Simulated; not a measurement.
# AlGaN2 (P3m1): Ga_i (6-fold void), q = 0, part 2 of 2

Wanted: the geometry of Ga_i (6-fold void) at charge 0 in AlGaN2 (P3m1), and the states that it brings. We take a cell of 72 host atoms with 1 Ga put in.

Plane-wave PAW DFT, PBEsol; relaxation and single points of a defect supercell.

So far: Set-up; Geometry, PBEsol.

**3. Single point**

Level of this step: plane-wave PAW DFT, PBEsol; single point of a neutral defect supercell on the structure relaxed with PBEsol.

The relaxed structure is kept and the sampling changed to a 2×2×2 shifted mesh. This run also reports how far each state near the gap is spread, and the spin density at the nuclei.

The sampling is now a 2×2×2 shifted mesh.

Contents of q0_M1.point/input.yaml:

```yaml
crystal:
  checkpoint: "../q0_M1.relax.run"
  host: checkpoint
basis:
  ecutwfc: 420
  xc_grid: 2
hamiltonian:
  xc: pbesol
kpoints:
  mp_grid: { grid: [2, 2, 2], shift: [0.5, 0.5, 0.5] }
magnetization:
  spin_polarized: true
  initial_magnetization: 1
  spin_locking: { lock_magnetization: hard }
scf:
  occupations: { method: fermi_dirac, width: 0.01 }
  max_iter: 80
output:
  forces: true
  eigenvalues: true
  charged_corrections:
    epsilon: [5.11, 5.11, 5.28]
    static_epsilon: [9.11, 9.11, 10.27]
    defect_position: [0.111111, 0.222222, 0.152244]
  eigenstates: { localisation: true }
  populations: true
  efg: {}
  band_densities: [{ bands: [v1, v1] }, { bands: [c1, c1] }]
  write_density: true
  write_potential: true
  volumetric_format: npy
checkpoint:
  read: "../q0_M1.relax.run"
  write: "../q0_M1.point.run"
  compress: false
  write_wavefunctions: false
  write_every: 100000
```

Run with:

```console
dft run input.yaml --threads 4 --pin off --max-ram 7536MiB --backend cpu --events-out ev --progress --plain --runs-dir out
```

Numbers of over 12 decimals in the logs are rounded to 6 here.

The log of the run:

```text
[...]
crystal.checkpoint: the structure is that of <dir>, a `relax` run, at its step 12: its result, under pbesol at a charge of 0 e; 73 atoms read, 0 with a starting moment; crystal.structure_sha256 for this input is
[...]
Crystal: 73 atoms, lattice volume = 786.622 Å³
Basis set: ecut = 420 eV, 15335 PW (Γ), exchange–correlation on 128×128×144 points (8 copies of the dense FFT grid, shifted against one another)
Bands: 314, of which v1, the nominal top of the filled ones, is band 241 counted from 1 (240 counted from 0)
Symmetry: 1 space group operations
[...]
k-points: 4 of 8 (time reversal used)
[...]
Starting moments: Σ|m| = 1 μB on 73 of 73 sites; this step starts from the density that it was given
[...]
SCF iter   8: F=-94252.345477 eV  HF=-94252.345477 eV  |F-HF|=2.78e-9  |Δ(HF+E_count)|=   9.84e-9  Δρ=7.55e-7 (↑7.26e-7 ↓7.55e-7)  dr2=1.32e-8  dr2_m=3.05e-10  M=1.000 μB ∫|m|=1.109 μB  ethr=2.08e-11  ⟨swp⟩=9.6  Hψ=13243  notcnv=0
SCF 1 converged in 8 iterations: F = -94252.345477 eV  dr2 = 1.32e-8
[...]
SCF converged after 8 iterations
Stability checked in part: among states of this total moment the steps that led to this state did not find it unstable. No probe was made; neither looks for a lower state of another moment (fixed_total_moment; see scf.lower_state_search)
Magnetization: 1.0000 μB (241.0000 up, 240.0000 down)
Absolute magnetization: 1.1016 μB (∫|ρ↑−ρ↓|, with the PAW one-centre terms)
[...]
Per-site moments (μB) at R_I (Å): [(0.00143045, 0.764512), (-0.000595336, 0.790279), (-0.00313001, 0.805859), [... 70 left out ...]
Free energy (F): -94252.345477 eV
[...]
Internal energy: -94252.345477 eV  (E = F + TS)
E sigma→0 (E₀):  -94252.345477 eV
Entropy (-TS):   -0.000000 eV (-0.000 meV/atom)
Fermi energy:    12.061080 (↑ 12.124116, ↓ 11.320311) eV
[...]
--- Forces (eV/Å), atoms counted from 1 ---
  atom   1  Al     0.02620037    -0.02124071    -0.00790291
  atom   2  Ga    -0.01330505    -0.00257107     0.00340626
  atom   3  N     -0.03819317     0.01950835    -0.03468813
  atom   4  N      0.04108828    -0.01944400     0.05716647
  atom   5  Al     0.03689772    -0.00417251     0.02642025
  [... 4 atoms left out ...]
  atom  10  Ga     0.01279435     0.02379267    -0.00884154
  atom  11  N     -0.04678277     0.08242209    -0.10818483
  [... 25 atoms left out ...]
  atom  37  Al     0.01206965    -0.02235116     0.02601299
  [... 12 atoms left out ...]
  atom  50  Ga    -0.00078167    -0.04439416    -0.01414489
  atom  51  N     -0.09594768     0.02804290    -0.10283897
  [... 21 atoms left out ...]
  atom  73  Ga     0.01663250    -0.01040040     0.06515892
  max |Σ_I F_I| component: 9.25e-5 eV/Å
--- PAW observables at the nuclei: V_zz in 10²¹ V/m², potentials from the cell's mean, atoms counted from 1 ---
  [... 2 lines on atoms farther from the defect left out ...]
  atom   2  Ga V_zz =    +6.902618   η = 0.0737   by run symmetry: allowed
            electrostatic potential = -4133.669399 V   contact ρ = 187029.866749 e/Å³   contact ρ_s (e/Å³): all electrons -0.022623, valence -0.022519
  atom   3  N  V_zz =    -1.506251   η = 0.7956   by run symmetry: allowed
[...]
atom   4  N  V_zz =    -2.931150   η = 0.3049   by run symmetry: allowed
[...]
atom   5  Al V_zz =    -1.927436   η = 0.7548   by run symmetry: allowed
[...]
atom  10  Ga V_zz =    +9.344408   η = 0.3940   by run symmetry: allowed
[...]
atom  11  N  V_zz =    -2.787514   η = 0.4959   by run symmetry: allowed
[...]
atom  37  Al V_zz =    -1.928869   η = 0.7534   by run symmetry: allowed
[...]
atom  50  Ga V_zz =    +9.363656   η = 0.3856   by run symmetry: allowed
[...]
atom  51  N  V_zz =    -2.774625   η = 0.4948   by run symmetry: allowed
[...]
atom  73  Ga V_zz =   +18.097030   η = 0.2725   by run symmetry: allowed
[...]
--- Band table (eV; the first three rows and the last of 8) ---
[...]
[... further k-points left out ...]
--- Löwdin populations: 73 sites ---
  site symbol       q [e]    m [muB]
     0     Al      1.8974     0.0094
     1     Ga     12.2663    -0.0024
     2      N      5.8700    -0.0037
     3      N      5.7934     0.0496
     4     Al      1.8918     0.0027
  [... 4 atoms left out ...]
     9     Ga     12.4210     0.1794
    10      N      5.9263     0.1057
  [... 25 atoms left out ...]
    36     Al      1.8920     0.0028
  [... 12 atoms left out ...]
    49     Ga     12.4205     0.1787
    50      N      5.9267     0.1064
  [... 21 atoms left out ...]
    72     Ga     12.7528     0.0834
  spilling = 0.004034 (of n_electrons = 481.000000)
--- Band densities, each state counted as filled ---
  window                                       electrons  max residual (eV)  cut levels
  bands: [v1, v1]                    1.000000 + 1.000000             1.3e-4           0
  bands: [c1, c1]                    1.000000 + 1.000000             1.3e-4           0
```

The job ended after 3.2 min (4 threads of Arm Neoverse V1, shared host; peak memory 4.9 GiB; 13 min of CPU time).

Reading the cycles: dr2 is the Hartree energy of the density residual (eV), the measure of convergence; HF is the Harris–Foulkes estimate of the energy, which meets the free energy F at convergence.

Under PBEsol at a 2×2×2 shifted mesh the largest force component on this structure is 0.11 eV/Å, so it isn't at rest in these settings.

From eigenstates.tsv, first k-point; energies on the run's zero. The participation number counts the atoms that a state is spread over, of 73; bands count from 0.

```csv
spin,band,energy (eV),occupation,participation,largest share on,share
down,234,8.200,1.00,31.7,N11,0.07
down,235,8.239,1.00,35.9,N8,0.08
down,236,8.317,1.00,35.6,N51,0.07
down,237,8.408,1.00,25.9,N12,0.10
down,238,8.474,1.00,39.1,N12,0.05
down,239,10.498,1.00,10.1,Ga73,0.21
down,240,12.142,0.00,15.6,Ga10,0.13
down,241,12.802,0.00,20.5,Ga73,0.16
down,242,12.983,0.00,63.5,N64,0.03
down,243,13.294,0.00,51.6,Ga50,0.05
down,244,13.453,0.00,54.5,Al13,0.04
up,235,8.223,1.00,36.9,N8,0.07
up,236,8.285,1.00,37.7,N48,0.05
up,237,8.378,1.00,28.3,N12,0.09
up,238,8.453,1.00,39.9,N12,0.05
up,239,10.343,1.00,10.3,Ga73,0.20
up,240,11.820,1.00,14.0,Ga10,0.14
up,241,12.737,0.00,19.1,Ga73,0.16
up,242,12.954,0.00,63.0,N44,0.03
up,243,13.228,0.00,50.9,Ga50,0.05
up,244,13.405,0.00,53.3,Al13,0.04
up,245,13.586,0.00,60.7,N24,0.03
```

Under PBEsol at the first k-point of a 2×2×2 shifted mesh, the highest filled state is spin up, spread over 14 of 73 atoms, and the lowest empty one, 0.32 eV above it, is spin down, spread over 16 of 73 atoms.

Valence electrons by atom (Löwdin), nearest atoms first, with the excess over far atoms of the same element, which can also hold differences between inequivalent host sites (the log counts sites from 0):

```csv
atom,distance from the centre (Å),electrons,excess
Ga73,0.45,12.753,0.486
N3,2.02,5.870,0.007
Ga2,2.14,12.266,0.000
Ga50,2.28,12.420,0.154
Ga10,2.28,12.421,0.154
N11,2.30,5.926,0.063
N51,2.30,5.927,0.063
Al5,2.55,1.892,-0.011
```

The largest moments in the atoms' spheres: N51 0.08, N11 0.08, N36 0.04, Ga10 0.04, Ga50 0.04, N4 0.04 μB.

Isotropic hyperfine couplings from the contact spin densities (Fermi contact term with core polarisation, no dipolar part), the largest:

```csv
atom,isotope,distance from the centre (Å),contact spin density (e/Å³),A (MHz)
Ga10,69Ga,2.28,6.81,1085.2
Ga50,69Ga,2.28,6.73,1072.6
Ga73,69Ga,0.45,-1.38,-220.6
N51,14N,2.30,0.726,34.8
N11,14N,2.30,0.721,34.5
N36,14N,2.65,0.435,20.8
N4,14N,2.64,0.429,20.5
Ga46,69Ga,6.33,0.105,16.7
Ga54,69Ga,4.48,0.0661,10.5
N44,14N,4.04,0.217,10.4
```

Spin density in the ac plane at fractional y = 0.222, through the centre, with atoms of Ga within 0.45 Å of it.

Ten even steps from '0' (-0.71 × 1e-2 e/Å³) to '9' (3.69 × 1e-2 e/Å³), each cell a mean:
```
11111111111111111111111111
11111111111111111111122222
11111111111111111111112222
11111111111111111111111111
11111111111111111111111111
11111111111111111111111111
11111111111111111111111111
11111111111111111111111111
11111111111111111111111111
11111111111111111111111111
11111111111111111111111111
11111111111111111111111111
11111111222211111111222211
11111112222221111111222322
11111111222211111111223332
11111111122211111111112221
21111111111111111111111122
52000111111111111111123567
72000111111111111111224699
53200111111111111111223577
25921111111111111111122233
13311111111111111111111111
11111111111111111111111222
11111111111111111111111122
```
Columns run along a (9.4 Å), rows up along c (10.2 Å). Atoms in or near the plane, at fractional coordinates: Ga at (0.09, 0.13).

Valence density in the ac plane at fractional y = 0.222, through the centre, with atoms of Ga within 0.45 Å of it. It is the smooth field of the valence electrons, not physical close to the nuclei.

Ten steps, logarithmic in the rise over the least value, from '_' (0 e/Å³) to '@' (22 e/Å³), each cell a mean:
```
....________......__________........________..::--::
..____________..______________....____________......
____________......____________......__________......
__________....::::..________..::::....________......
..________..::--::..______..::::--::..______..::::::
..________..::--::..______....::::::..______..::--::
..________....::::..________..::::..________....::::
____________......____________....____________......
____________......____________......__________......
..________....::::..________..::::..__________..::::
..________..::::::..________..::::::..______..::::::
..________....::::..________..::::....______....::::
____________......__________........__________......
______________....______________..____________......
..__________........__________......__________..::..
..________..::::::..________..::::....______..::::::
....______..::--::::________..::--::..______..::::::
............::::::..________..::::::..________..::::
::::::::..........__________..::::..__________......
--++**==::......______________......____________....
==%%@@##--........____________......______________..
--##%%++::..::::....________..::::..____________..::
::----::..::::--::..______....::::::..______....::::
::....__....::::::..________..::::....______..::----
```
Columns run along a (9.4 Å), rows up along c (10.2 Å). Atoms in or near the plane, at fractional coordinates: Ga at (0.09, 0.13).

Electrostatic potential energy in the ac plane at fractional y = 0.222, through the centre, with atoms of Ga within 0.45 Å of it. With pseudopotentials it is smooth inside the atoms' cores, unlike the true potential.

Ten even steps from '0' (-1 eV) to '9' (13 eV), each cell a mean:
```
78888642257887532478886424
79998765578898766788887545
89999987889999988899988777
89999987789999877899998777
78999853579998643689998645
68998630268987410478997412
68998742368887521478997534
89999876688998766789998777
89999988899999988899999878
79999876689999877899998656
68999742368998744689987422
68998630157887511378987422
78998753468887522478998656
89999877789998765689999888
89999988899999988899999877
68999876689999877899998634
57998742479998743589997400
57888620268998510378987522
42246642468988522478998765
00002677789998766789999985
00000588999999988899999983
00001677899999877899999984
20014654679998633589999875
66667642367887410378987534
```
Columns run along a (9.4 Å; values clipped at the 3rd and 97th percentile), rows up along c (10.2 Å). Atoms in or near the plane, at fractional coordinates: Ga at (0.09, 0.13).

From the caveats of place-levels on the PBEsol run of this state at a 2×2×2 shifted mesh, each cut to its opening words:

- charge 0 (1 μB): a band-filling correction moves a carrier to the host's band edge, which changes its energy by -0.152 eV
- charge 0 (1 μB): its alignment with the host at atomic sites is doubtful: the mean over the far sites moves by -0.0530 eV from their farther parts to their nearer, more than [...]
- charge 0 (1 μB): its displacements don't fall off away from the defect: farther atoms stand 0.052 Å off the host's places

**4. Summary of results**

- charge: 0
- total moment: 1.00 μB, locked in the input
- energy gained in the first finished relaxation of this state as set up: 6.77 eV, from the start as set up
- largest displacement from the places given at the start: 0.53 Å
- neighbours of Ga73: N 2.02, N 2.03, N 2.28, Ga 2.32, Ga 2.32, Al 2.40 Å
- highest filled state at the first k-point: spin up, spread over 14 of 73 atoms
- lowest empty state at the first k-point: 0.32 eV above it, spin down, spread over 16 of 73 atoms

In words: At charge 0 the cell relaxes by 6.77 eV from its start (a figure that depends in part on that start) in its first finished relaxation; after the last one (PBEsol) atoms stand up to 0.53 Å from the places given at the start; at the first k-point the highest filled state is spread over 14 of 73 atoms and the lowest empty one lies 0.32 eV above it. place-levels (PBEsol) holds charge 0 at 1 μB, and puts (+1/0) at 3.19 eV (with band filling) above the valence top, with a gap of 2.82 eV. The energy fell by 6.771 eV from the randomly displaced start; against the sites as typed, N51 ends farthest off, by 0.53 Å, once the mean shift is taken out. Under PBEsol at a 2×2×2 shifted mesh, the place-levels run that reads this state adds a band-filling term of -0.15 eV, which it does where it finds carriers beyond a band edge of the host. Keep in mind: PBEsol makes the gap too small and tends to spread out bound carriers; force components of up to 0.11 eV/Å remain in a run at the final settings.

[Logs are printed without paths, hosts, clocks, repeated set-up lines and the standing remarks that a program may print on its own settings, such as how far it seeks lower states.]

[Hosts, paths, dates, database ids (printed as entryN), source tags and the programs' standing remarks are cut or masked in the printed files.]

[A defect's name tells the site on which it was built; relaxed atoms can leave that site.]

[For some hosts the program warned that the k-mesh of the response run may be too coarse for force constants and the static dielectric constant; such warnings are not shown here.]
